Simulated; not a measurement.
# Li2O (Fm-3m): H_i (bond centre, by O), q = 0, part 2 of 3

Wanted: the geometry of H_i (bond centre, by O) at charge 0 in Li2O (Fm-3m), and the states that it brings. We take a cell of 81 host atoms with 1 H put in.

Plane-wave PAW DFT, PBEsol; relaxation and single points of a defect supercell.

So far: The structure; Geometry, PBEsol.

## 2. Geometry, PBEsol (continued)

Level of this step: plane-wave PAW DFT, PBEsol; relaxation of all atoms of a defect supercell; PAW set soft_1.

The steps of the relaxation:

```
step  energy less that of the first step (eV)  largest force component (eV/Å)
   1                                   0.0000                          6.2155
   2                                  -1.6901                          3.7384
   3                                  -3.1565                          1.7935
   4                                  -3.6241                          0.6928
   5                                  -3.7743                          0.2911
   6                                  -3.8681                          0.3618
   7                                  -3.9701                          0.5621
   8                                  -4.0843                          0.5689
   9                                  -4.2205                          0.5593
  10                                  -4.3698                          0.5166
  11                                  -4.5071                          0.4079
  12                                  -4.5831                          0.1512
  13                                  -4.5944                          0.0097
  14                                  -4.5944                          0.0096
```

The atoms that moved most (Å, from the sites as typed, ahead of the random displacement, the mean shift of all atoms taken out):

```
atom      dx      dy      dz  length
 H82   0.564  -1.690   0.564   1.868
 O72  -0.006   0.067  -0.006   0.068
 O69  -0.053   0.020  -0.008   0.057
 O45  -0.008   0.021  -0.053   0.057
 O78  -0.007   0.022   0.039   0.045
 O54   0.039   0.022  -0.007   0.045
Li62  -0.008   0.031  -0.008   0.033
Li71  -0.003   0.031  -0.003   0.032
```

The largest force component ends at 0.0096 eV/Å, within the tolerance of 0.02 eV/Å. The energy fell by 4.59 eV, counted from the randomly displaced start.

Neighbours of H82 at the end:

```
atom  distance (Å)
Li31         1.977
Li40         1.977
Li68         1.978
Li44         1.978
Li41         1.980
Li37         1.984
Li13         1.984
Li50         1.985
```

## 3. Levels and charges at this geometry

Defect states can disperse in a cell of this size, so the energy is taken again at a 2×2×2 shifted mesh, on the relaxed structure. This run also reports how far each state near the gap is spread, and the spin density at the nuclei.

The sampling is now a 2×2×2 shifted mesh.

q0_M1.point/input.yaml

```yaml
crystal:
  checkpoint: "../q0_M1.relax.run"
  host: checkpoint
basis:
  ecutwfc: 420
  xc_grid: 2
hamiltonian:
  xc: pbesol
  pseudopotentials: { kind: paw, paw: { folder: soft_1 }, xc_functional: pbe }
kpoints:
  mp_grid: { grid: [2, 2, 2], shift: [0.5, 0.5, 0.5] }
magnetization:
  spin_polarized: true
  initial_magnetization: 1
  spin_locking: { lock_magnetization: hard }
scf:
  occupations: { method: fermi_dirac, width: 0.01 }
  max_iter: 80
output:
  forces: true
  eigenvalues: true
  charged_corrections:
    epsilon: 2.94
    static_epsilon: 7.44
    defect_position: [0.625, 0.291667, 0.625]
  eigenstates: { localisation: true }
  populations: true
  efg: {}
checkpoint:
  read: "../q0_M1.relax.run"
  write: "../q0_M1.point.run"
  compress: false
  write_wavefunctions: false
  write_every: 100000
```

Launch:

```sh
$ dft run input.yaml --threads 4 --pin off --max-ram 7536MiB --backend cpu --events-out ev --progress --plain --runs-dir out
```

Numbers of over 12 decimals in the logs are rounded to 6 here.

What it wrote:

```text
[...]
crystal.checkpoint: the structure is that of <dir>, a `relax` run, at its step 14: its result, under pbesol at a charge of 0 e; 82 atoms read, 0 with a starting moment; crystal.structure_sha256 for this input is
[...]
Crystal: 82 atoms, lattice volume = 647.690 Å³
Basis set: ecut = 420 eV, 12627 PW (Γ), exchange–correlation on 144×144×144 points (8 copies of the dense FFT grid, shifted against one another)
Bands: 245, of which v1, the nominal top of the filled ones, is band 163 counted from 1 (162 counted from 0)
Symmetry: 1 space group operations
[...]
k-points: 4 of 8 (time reversal used)
[...]
Starting moments: Σ|m| = 1 μB on 82 of 82 sites; this step starts from the density that it was given
[...]
SCF iter   7: F=-26200.305996 eV  HF=-26200.305996 eV  |F-HF|=1.56e-9  |Δ(HF+E_count)|=   3.40e-8  Δρ=5.31e-7 (↑5.31e-7 ↓4.16e-7)  dr2=3.72e-9  dr2_m=4.00e-10  M=1.000 μB ∫|m|=1.085 μB  ethr=3.08e-11  ⟨swp⟩=17.2  Hψ=11735  notcnv=0
SCF 1 converged in 7 iterations: F = -26200.305996 eV  dr2 = 3.72e-9
[...]
SCF converged after 7 iterations
Stability checked in part: among states of this total moment the steps that led to this state did not find it unstable. No probe was made; neither looks for a lower state of another moment (fixed_total_moment; see scf.lower_state_search)
Magnetization: 1.0000 μB (163.0000 up, 162.0000 down)
Absolute magnetization: 1.0827 μB (∫|ρ↑−ρ↓|, with the PAW one-centre terms)
[...]
Per-site moments (μB) at R_I (Å): [(6.0366100967967634e-5, 0.817457), (-1.2070446107256583e-5, 0.817357), (0.000293155, 0.816137), [... 79 left out ...]
Free energy (F): -26200.305996 eV
[...]
Internal energy: -26200.305996 eV  (E = F + TS)
E sigma→0 (E₀):  -26200.305996 eV
Fermi energy:    4.544137 (↑ 6.109105, ↓ 4.007668) eV
[...]
--- Forces (eV/Å), atoms counted from 1 ---
  atom   1  Li     0.01240608     0.01091946     0.01192396
  atom   2  Li    -0.01059480    -0.01297987    -0.01096881
  [... 28 atoms left out ...]
  atom  31  Li     0.01643190     0.00636544     0.01557774
  [... 2 atoms left out ...]
  atom  34  Li     0.01314512     0.01200337     0.01248877
  [... 5 atoms left out ...]
  atom  40  Li     0.00525752     0.00520852     0.00412220
  [... 3 atoms left out ...]
  atom  44  Li    -0.01750125    -0.01579909    -0.00560236
  [... 13 atoms left out ...]
  atom  58  Li     0.01282859     0.01136802     0.01255537
  [... 3 atoms left out ...]
  atom  62  Li    -0.01028254    -0.01639209    -0.00972453
  atom  63  O     -0.00091968     0.00301344    -0.00102029
  [... 4 atoms left out ...]
  atom  68  Li    -0.00529211    -0.01452200    -0.01586366
  [... 3 atoms left out ...]
  atom  72  O     -0.00309798     0.01259249    -0.00275880
  [... 9 atoms left out ...]
  atom  82  H      0.00236718    -0.00983586     0.00199542
  max |Σ_I F_I| component: 1.43e-6 eV/Å
--- PAW observables at the nuclei: V_zz in 10²¹ V/m², potentials from the cell's mean, atoms counted from 1 ---
  [... 60 lines on atoms farther from the defect left out ...]
  atom  31  Li V_zz =    -0.044988   η = 0.0963   by run symmetry: allowed
            electrostatic potential = -166.768452 V   contact ρ = 93.216932 e/Å³   contact ρ_s (e/Å³): all electrons -0.014967, valence -0.014584
  [... 4 lines on atoms farther from the defect left out ...]
  atom  34  Li V_zz =    +0.008298   η = 0.1268   by run symmetry: allowed
[...]
atom  40  Li V_zz =    -0.041894   η = 0.0126   by run symmetry: allowed
[...]
atom  44  Li V_zz =    -0.044988   η = 0.0967   by run symmetry: allowed
[...]
atom  58  Li V_zz =    +0.008251   η = 0.1339   by run symmetry: allowed
[...]
atom  62  Li V_zz =    +0.007741   η = 0.8033   by run symmetry: allowed
[...]
atom  63  O  V_zz =    +0.013816   η = 0.3835   by run symmetry: allowed
[...]
atom  68  Li V_zz =    -0.044818   η = 0.0810   by run symmetry: allowed
[...]
atom  72  O  V_zz =    +0.815537   η = 0.0255   by run symmetry: allowed
[...]
atom  82  H  V_zz =    +0.002894   η = 0.1553   by run symmetry: allowed
[...]
--- Band table (eV; the first three rows and the last of 8) ---
[...]
[... further k-points left out ...]
--- Löwdin populations: 82 sites ---
  site symbol       q [e]    m [muB]
     0     Li      2.2840     0.0004
     1     Li      2.2824    -0.0000
  [... 28 atoms left out ...]
    30     Li      2.2871    -0.0010
  [... 2 atoms left out ...]
    33     Li      2.2816     0.0001
  [... 5 atoms left out ...]
    39     Li      2.2872    -0.0010
  [... 3 atoms left out ...]
    43     Li      2.2871    -0.0010
  [... 13 atoms left out ...]
    57     Li      2.2816     0.0001
  [... 3 atoms left out ...]
    61     Li      2.2817     0.0002
    62      O      7.2709    -0.0000
  [... 4 atoms left out ...]
    67     Li      2.2871    -0.0010
  [... 3 atoms left out ...]
    71      O      7.2459     0.0761
  [... 9 atoms left out ...]
    81      H      1.2247     0.5314
  spilling = 0.013184 (of n_electrons = 325.000000)
```

Run time: 49 s. Hardware: 4 threads of Intel Xeon 6975P-C (Granite Rapids), shared host; peak memory 3.5 GiB.

Under PBEsol at a 2×2×2 shifted mesh the largest force component on this structure is 0.02 eV/Å.

States next to the filling edge at the first k-point, on the run's own zero (eigenstates.tsv). The participation number counts the atoms that a state is spread over, of 82; bands count from 0.

```
spin  band  energy (eV)  occupation  participation  largest share on  share
down   156        2.643        1.00           25.9               O24   0.06
down   157        2.716        1.00           36.2                O3   0.04
down   158        2.720        1.00           35.5               O12   0.04
down   159        2.720        1.00           35.5                O9   0.04
down   160        2.931        1.00           34.3               O42   0.03
down   161        2.931        1.00           34.3               O81   0.03
down   162        5.078        0.00            5.0               H82   0.42
down   163        8.523        0.00           73.3               Li1   0.02
down   164        8.563        0.00           76.0              Li46   0.02
down   165        8.563        0.00           76.0              Li64   0.02
down   166        8.773        0.00           75.5               Li2   0.02
  up   157        2.696        1.00           31.4                O3   0.06
  up   158        2.699        1.00           34.7                O9   0.04
  up   159        2.699        1.00           34.7               O12   0.04
  up   160        2.910        1.00           33.4                O3   0.04
  up   161        2.910        1.00           33.4               O66   0.04
  up   162        3.945        1.00            6.6               H82   0.33
  up   163        8.520        0.00           73.4               Li1   0.02
  up   164        8.557        0.00           76.0              Li46   0.02
  up   165        8.557        0.00           76.0              Li64   0.02
  up   166        8.754        0.00           75.5               Li2   0.02
  up   167        9.097        0.00           78.2              Li47   0.02
```

Under PBEsol at the first k-point of a 2×2×2 shifted mesh, the highest filled state is spin up, spread over 7 of 82 atoms, and the lowest empty one, 1.13 eV above it, is spin down, spread over 5 of 82 atoms.

Löwdin populations of the atoms near the centre, and their excess over far atoms of the same element, which can also hold differences between inequivalent host sites (the log counts sites from 0):

```
atom  distance from the centre (Å)  electrons  excess
Li31                          0.99      2.287   0.005
 O72                          1.03      7.246  -0.025
 H82                          1.87      1.225       -
Li68                          1.89      2.287   0.005
Li44                          1.89      2.287   0.005
Li62                          1.93      2.282  -0.001
Li40                          2.48      2.287   0.005
 O63                          2.50      7.271   0.000
```

The largest moments in the atoms' spheres: H82 0.42, O72 0.07, O69 0.07, O45 0.07, O78 0.07, O54 0.07 μB.

Contact couplings A = (2/3) μ0 ge μB gN μN ρs / (2S h), for each element's most abundant magnetic isotope:

```
atom  isotope  distance from the centre (Å)  contact spin density (e/Å³)  A (MHz)
 H82       1H                          1.87                         1.44    951.1
 O72      17O                          1.03                        0.256    -23.0
 O69      17O                          2.51                        0.252    -22.7
 O45      17O                          2.52                        0.252    -22.6
 O78      17O                          3.41                        0.251    -22.5
 O54      17O                          3.41                        0.250    -22.5
 O51      17O                          4.11                        0.248    -22.2
Li31      7Li                          0.99                      -0.0150     -3.9
Li68      7Li                          1.89                      -0.0149     -3.8
Li44      7Li                          1.89                      -0.0149     -3.8
```

[end of part 2 of 3]

[Logs are printed without paths, hosts, clocks, repeated set-up lines and the standing remarks that a program may print on its own settings, such as how far it seeks lower states.]

[Hosts, paths, dates, database ids (printed as entryN), source tags and the programs' standing remarks are cut or masked in the printed files.]

[A defect's name tells the site on which it was built; relaxed atoms can leave that site.]

[For some hosts the program warned that the k-mesh of the response run may be too coarse for force constants and the static dielectric constant; such warnings are not shown here.]
